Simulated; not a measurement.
## InAs (F-43m): optical mode 1, doublet against strain, fitted and tested on a withheld row

The database entry behind the starting cell differs from later determinations by our own check (about 0.4 % short), so it need not match the best structure at ambient conditions.

System: InAs (F-43m), 1 As and 1 In in the cell. From the study “InAs (F-43m) under uniaxial strain along [001]”.

Method: DFT r2SCAN, scalar-relativistic, plane waves, PAW; PAW set soft_1. Settings shared by all rows: cutoff 500 eV, Gaussian occupations, smearing width 0.01 eV. These are harmonic frequencies at zero temperature: anharmonic shifts, linewidths and thermal expansion are left out. The PAW files were made for PBE; the program adapts parts of them to the functional of the run, but their partial waves stay those of PBE, an approximation that was not tested in this session. Only the zone centre was solved, so an instability at another wavevector cannot show here. The k mesh is shifted off Γ, so the gap on the mesh misses a band edge that lies there. The shift also lowers the symmetry that the program can use, which splits degenerate modes slightly; labels are left out.

Optical modes are counted from below at rest and tracked from member to member by their patterns, and modes that stay within 0.3 cm⁻¹ of each other stand once; labels, where given, are those at rest; the edges not held and the atoms are relaxed in each cell; all runs use 12×12×12 k points and Gaussian smearing of 0.01 eV.

The table, with one value held back:

```csv
strain (%),"optical mode 1, doublet (cm⁻¹)"
-4,214.01
-3,213.20
-2,212.29
-1,211.27
0,210.18
1,?
2,207.66
3,206.28
4,204.81
```

Choose a law, fit it, and give the withheld optical mode 1, doublet (strain = 1 %).

**Law.** A mode that keeps its pattern shifts smoothly with strain, linearly at first; a cubic holds the slope and its change. In symbols, ω = c0 + c1 x + c2 x² + c3 x³, x in %, with optical mode 1, doublet in cm⁻¹.

**Fit.** Least squares on 8 rows gives c0 = 210.168, c1 = -1.158, c2 = -0.047442 and c3 = 5.0133e-4.

```csv
strain (%),computed,fit,computed − fit
-4,214.01,214.009,0.001
-3,213.20,213.201,-0.001
-2,212.29,212.290,0.000
-1,211.27,211.278,-0.008
0,210.18,210.168,0.012
2,207.66,207.666,-0.006
3,206.28,206.281,-0.001
4,204.81,204.809,0.001
```

At zero strain the mode shifts by -1.16 cm⁻¹, or -0.551 %, for each percent of strain.

**Prediction.** At strain = 1 % the law predicts 208.963 cm⁻¹. The computed value is 208.95 cm⁻¹, 0.013 below the prediction (under 0.1 % of it). The row lies between fitted rows, so this is an interpolation. The miss is 2.3 times the rms residual of the fit, 0.006.

Wall times in the study that this comes from, which may hold more runs than are used here (r2SCAN, InAs, 2 atoms, cutoff 500 eV), all on 4 threads of AMD EPYC 9B45 (Zen 5), shared host:

| run | k-mesh | runs | wall time |
| --- | --- | --- | --- |
| cell relaxation | 10×10×10 | 1 | 5.8 s |
| cell relaxation | 12×12×12 | 9 | 7.5 to 38 s each |
| DFPT phonons | 12×12×12 | 9 | 43 s to 2.2 min each |

[Logs are printed without paths, hosts, clocks, repeated set-up lines and the standing remarks that a program may print on its own settings, such as how far it seeks lower states.]

[Hosts, paths, dates, database ids (printed as entryN), source tags and the programs' standing remarks are cut or masked in the printed files.]
